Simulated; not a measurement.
Computed results, one entry a study.

### Cr3GaN (Pm-3m): phonons and vibrational spectra

Symmetry: Pm-3m, No. 221, cubic system. The conventional cell has a = 3.776 Å, b = 3.776 Å, c = 3.776 Å, α = 90.00°, β = 90.00°, γ = 90.00°. Cr has 2 N at 1.89 Å nearest. Nearest to Ga lie 12 Cr at 2.67 Å. Nearest to N lie 6 Cr at 1.89 Å. Farther neighbours and most contacts between anions are not listed.

```
Cr Ga N
1.0
     3.77594    0.00000    0.00000
     0.00000    3.77594    0.00000
     0.00000    0.00000    3.77594
Cr Ga N
3 1 1
Direct
  0.50000 0.00000 0.50000
  0.00000 0.50000 0.50000
  0.50000 0.50000 0.00000
  0.00000 0.00000 0.00000
  0.50000 0.50000 0.50000
```

```yaml
method: DFT PBEsol, scalar-relativistic, plane waves, PAW; PAW set soft_1
program: unnamed code
settings_of_one_run: cutoff 420 eV, 12×12×12 k-mesh, 2×2×2 q-mesh, Methfessel-Paxton occupations, smearing width 0.2 eV, PAW set soft 1
cost: 5 runs, 12 min in all on 4 threads of Arm Neoverse V1, shared host (the runs of this entry)
notes: This run has no spin polarisation, although Cr can carry a moment. With no gap, or one that is small against the smearing, the frequencies hang on the k mesh and the smearing, most of all near Kohn anomalies. The phonon runs are without spin polarisation, although Cr often carries a moment. The PAW files were made for PBE and serve the other functionals too. The q mesh stands for a supercell only 7.6 Å across, so branches between the solved wavevectors are rough. These are harmonic frequencies at zero temperature: anharmonic shifts, linewidths and thermal expansion are left out.
space_group_after_relaxation_within_0p01_a: Pm-3m
volume_per_atom: 10.8 Å³
electronic_character: no gap on this mesh
highest_optical_mode_at_the_zone_centre_no_lo_to_term: 679 cm⁻¹
lowest_optical_zone_centre_mode: 104 cm⁻¹
lowest_mode_on_the_q_mesh_acoustic_modes_at_gamma_apart: 104 cm⁻¹
highest_frequency_on_the_path_or_at_a_solved_wavevector: 747 cm⁻¹
zero_point_energy_per_atom: 56.6 meV
heat_capacity_at_300_k: 20.4 J/(mol atoms K)
vibrational_entropy_at_300_k: 23.2 J/(mol atoms K)
debye_temperature_second_moment: 692 K
imaginary_modes_on_the_2x2x2_q_mesh: none
```

The structure is a minimum as far as tested: no mode is imaginary at the 4 irreducible wavevectors of the 2×2×2 mesh, and the softest away from the acoustic zeros lies at 104 cm⁻¹. The optical modes at Γ span 104 to 679 cm⁻¹.

[Logs are printed without paths, hosts, clocks, repeated set-up lines and the standing remarks that a program may print on its own settings, such as how far it seeks lower states.]

[Hosts, paths, dates, database ids (printed as entryN), source tags and the programs' standing remarks are cut or masked in the printed files.]
